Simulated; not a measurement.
# Hf_Ca in CaO (Fm-3m), charge +2, part 2 of 2

Wanted: the geometry of Hf_Ca at charge +2 in CaO (Fm-3m), and the states that it brings. We take a cell of 54 host atoms with 1 Ca taken out and 1 Hf put in.

Plane-wave PAW DFT, r2SCAN; relaxation and single points of a defect supercell at fixed charge in a uniform background.

So far: Set-up; Geometry, r2SCAN.

**3. Levels and charges at this geometry**

Level of this step: plane-wave PAW DFT, r2SCAN; single point of a charged defect supercell on the structure relaxed with r2SCAN; PAW set soft_1.

The relaxed structure is kept and the sampling changed to a 2×2×2 shifted mesh. This run also reports how far each state near the gap is spread.

The sampling is now a 2×2×2 shifted mesh.

The input, qp2.point/input.yaml:

```yaml
crystal:
  checkpoint: "../qp2.relax.run"
  host: checkpoint
total_charge: 2
basis:
  ecutwfc: 500
  xc_grid: 2
hamiltonian:
  xc: r2scan
  pseudopotentials: { kind: paw, paw: { folder: soft_1 } }
kpoints:
  mp_grid: { grid: [2, 2, 2], shift: [0.5, 0.5, 0.5] }
scf:
  occupations: { method: fermi_dirac, width: 0.01 }
  max_iter: 60
output:
  forces: true
  eigenvalues: true
  charged_corrections:
    epsilon: 3.85
    static_epsilon: 16.67
    defect_position: [0.666667, 0.666667, 0.333333]
  eigenstates: { localisation: true }
  populations: true
checkpoint:
  read: "../qp2.relax.run"
  write: "../qp2.point.run"
  compress: false
  write_wavefunctions: false
  write_every: 100000
```

Started as:

```console
$ dft run input.yaml --threads 4 --pin off --max-ram 15073MiB --backend cpu --events-out ev --progress --plain --runs-dir out
```

Numbers of over 12 decimals in the logs are rounded to 6 here.

The log of the run:

```text
[...]
crystal.checkpoint: the structure is that of <dir>, a `relax` run, at its step 5: its result, under r2scan at a charge of 2 e; 54 atoms read, 0 with a starting moment; crystal.structure_sha256 for this input is
[...]
Crystal: 54 atoms, lattice volume = 744.345 Å³
Basis set: ecut = 500 eV, 18883 PW (Γ), exchange–correlation on 150×150×150 points (8 copies of the dense FFT grid, shifted against one another)
Bands: 277, of which v1, the nominal top of the filled ones, is band 223 counted from 1 (222 counted from 0)
Symmetry: 1 space group operations
[...]
k-points: 4 of 8 (time reversal used)
[...]
SCF iter   6: F=-78574.371807 eV  HF=-78574.371807 eV  |F-HF|=1.39e-8  |Δ(HF+E_count)|=   3.93e-8  Δρ=2.92e-6  dr2=5.33e-8  dr2_τ=6.54e-9  ethr=2.24e-11  ⟨swp⟩=18.2  Hψ=6614  notcnv=0
SCF 1 converged in 6 iterations: F = -78574.371807 eV  dr2 = 5.33e-8
[...]
SCF converged after 6 iterations
Free energy (F): -78574.371807 eV
[...]
Internal energy: -78574.371807 eV  (E = F + TS)
E sigma→0 (E₀):  -78574.371807 eV
Fermi energy:    9.842081 eV
[...]
--- Forces (eV/Å), atoms counted from 1 ---
  atom   1  Ca     0.00070011     0.00080740    -0.00755438
  atom   2  O      0.00502966     0.00419747    -0.00161296
  [... 18 atoms left out ...]
  atom  21  Ca    -0.00788383     0.00825109     0.00155461
  [... 6 atoms left out ...]
  atom  28  O     -0.00334393    -0.00085985    -0.02024838
  [... 3 atoms left out ...]
  atom  32  O     -0.00111554    -0.02183101    -0.00167297
  atom  33  Ca     0.00320929     0.01002959     0.01024966
  atom  34  O      0.02233270     0.00275022     0.00391161
  atom  35  Ca    -0.00829281     0.00018210     0.00747906
  [... 8 atoms left out ...]
  atom  44  O     -0.02100327    -0.00194924    -0.00381591
  [... 1 atom left out ...]
  atom  46  O      0.00269066     0.02291467     0.00223551
  [... 3 atoms left out ...]
  atom  50  O      0.00435098     0.00116329     0.02325137
  atom  51  Hf    -0.00076041     0.00107060    -0.00035974
  [... 3 atoms left out ...]
  max |Σ_I F_I| component: 1.05e-2 eV/Å
--- Charged-cell corrections in eV (Makov–Payne, q = +2.000 e, ε = 3.850 of the electrons, 16.670 with the ions) ---
[...]
E_corr1          = +2.383980  (monopole, q²α_M/2εL)
  F Makov-Payne    = n/a  (the rows are of the electrons' constant alone; dft place-levels tells what screens the charge)
[...]
--- Band table (eV) ---
[...]
[... further k-points left out ...]
--- Löwdin populations: 54 sites ---
  site symbol       q [e]
     0     Ca      8.3300
     1      O      7.3589
  [... 18 atoms left out ...]
    20     Ca      8.3235
  [... 6 atoms left out ...]
    27      O      7.1376
  [... 3 atoms left out ...]
    31      O      7.1374
    32     Ca      8.3235
    33      O      7.1373
    34     Ca      8.3235
  [... 8 atoms left out ...]
    43      O      7.1375
  [... 1 atom left out ...]
    45      O      7.1375
  [... 3 atoms left out ...]
    49      O      7.1373
    50     Hf     24.7045
  [... 3 atoms left out ...]
  spilling = 0.016585 (of n_electrons = 446.000000)
```

Run time: 80 s. Hardware: 4 threads of Arm Neoverse V2, shared host; peak memory 4.9 GiB.

Reading the cycles: dr2 is the Hartree energy of the density residual (eV), the measure of convergence; HF is the Harris–Foulkes estimate of the energy, which meets the free energy F at convergence.

Under r2SCAN at a 2×2×2 shifted mesh the largest force component on this structure is 0.02 eV/Å.

States next to the filling edge at the first k-point, on the run's own zero (eigenstates.tsv). The participation number counts the atoms that a state is spread over, of 54; bands count from 0.

```csv
spin,band,energy (eV),occupation,participation,largest share on,share
both,217,7.371,2.00,16.9,O26,0.12
both,218,7.372,2.00,16.9,O52,0.12
both,219,7.387,2.00,18.2,O30,0.08
both,220,7.491,2.00,21.8,O8,0.07
both,221,7.627,2.00,22.5,O26,0.06
both,222,7.627,2.00,22.5,O26,0.06
both,223,12.261,0.00,38.0,Hf51,0.08
both,224,12.261,0.00,38.0,Hf51,0.08
both,225,12.307,0.00,36.2,Hf51,0.09
both,226,12.788,0.00,43.4,Ca5,0.03
both,227,12.844,0.00,43.3,Hf51,0.04
```

Under r2SCAN at the first k-point of a 2×2×2 shifted mesh, the highest filled state is spread over 22 of 54 atoms, and the lowest empty one, 4.63 eV above it, is spread over 38 of 54 atoms.

Valence electrons by atom (Löwdin), nearest atoms first, with the excess over far atoms of the same element, which can also hold differences between inequivalent host sites (the log counts sites from 0):

```
atom  distance from the centre (Å)  electrons  excess
Hf51                          0.00     24.705       -
 O28                          2.14      7.138  -0.221
 O32                          2.14      7.137  -0.221
 O34                          2.14      7.137  -0.221
 O44                          2.14      7.138  -0.221
 O46                          2.14      7.137  -0.221
 O50                          2.15      7.137  -0.221
Ca35                          3.41      8.324  -0.009
```

From the caveats of place-levels on the r2SCAN run of this state at a 2×2×2 shifted mesh, each cut to its opening words:

- charge +2: it parts from the run at its places by a charge that spreads by about 3.7 Å along one vector (1.4 Å or more is wide), by its potential at epsilon 3.85, taken [...]
- charge +2: its alignment with the host at atomic sites is doubtful: the cell is too small to show whether the defect's potential has decayed: take a larger one

**4. What came out**

* charge: +2
* total moment: none, the run has no spin polarisation
* energy gained in the first finished relaxation of this state as set up: 3.80 eV, from the randomly displaced start
* largest displacement from the ideal sites: 0.25 Å
* neighbours of Hf51: O 2.14, O 2.14, O 2.14, O 2.14, O 2.14, O 2.14 Å
* move of Hf51 off its site: 0.00 Å
* highest filled state at the first k-point: spread over 22 of 54 atoms
* lowest empty state at the first k-point: 4.63 eV above it, spread over 38 of 54 atoms

What this shows: At charge +2 the cell relaxes by 3.80 eV from its start (a figure that depends in part on that start) in its first finished relaxation; after the last one (r2SCAN) atoms stand up to 0.25 Å from the ideal sites; at the first k-point the highest filled state is spread over 22 of 54 atoms and the lowest empty one lies 4.63 eV above it. place-levels (r2SCAN) holds charge +2 at 0 μB, and puts (+2/+1) at 4.01 eV above the valence top, with a gap of 4.20 eV. The energy fell by 3.801 eV from the randomly displaced start; against the sites as typed, O50 ends farthest off, by 0.25 Å. Against a neutral run at the same places, place-levels reads the difference in charge as wide (3.66 Å where it is widest against the cell, wide from 1.44 Å); the carrier so read can be that of either run. Limits: r2SCAN makes the gap too small and tends to spread out bound carriers; spin–orbit coupling, which can matter with heavy atoms, is left out.

[Logs are printed without paths, hosts, clocks, repeated set-up lines and the standing remarks that a program may print on its own settings, such as how far it seeks lower states.]

[Hosts, paths, dates, database ids (printed as entryN), source tags and the programs' standing remarks are cut or masked in the printed files.]

[A defect's name tells the site on which it was built; relaxed atoms can leave that site.]

[For some hosts the program warned that the k-mesh of the response run may be too coarse for force constants and the static dielectric constant; such warnings are not shown here.]
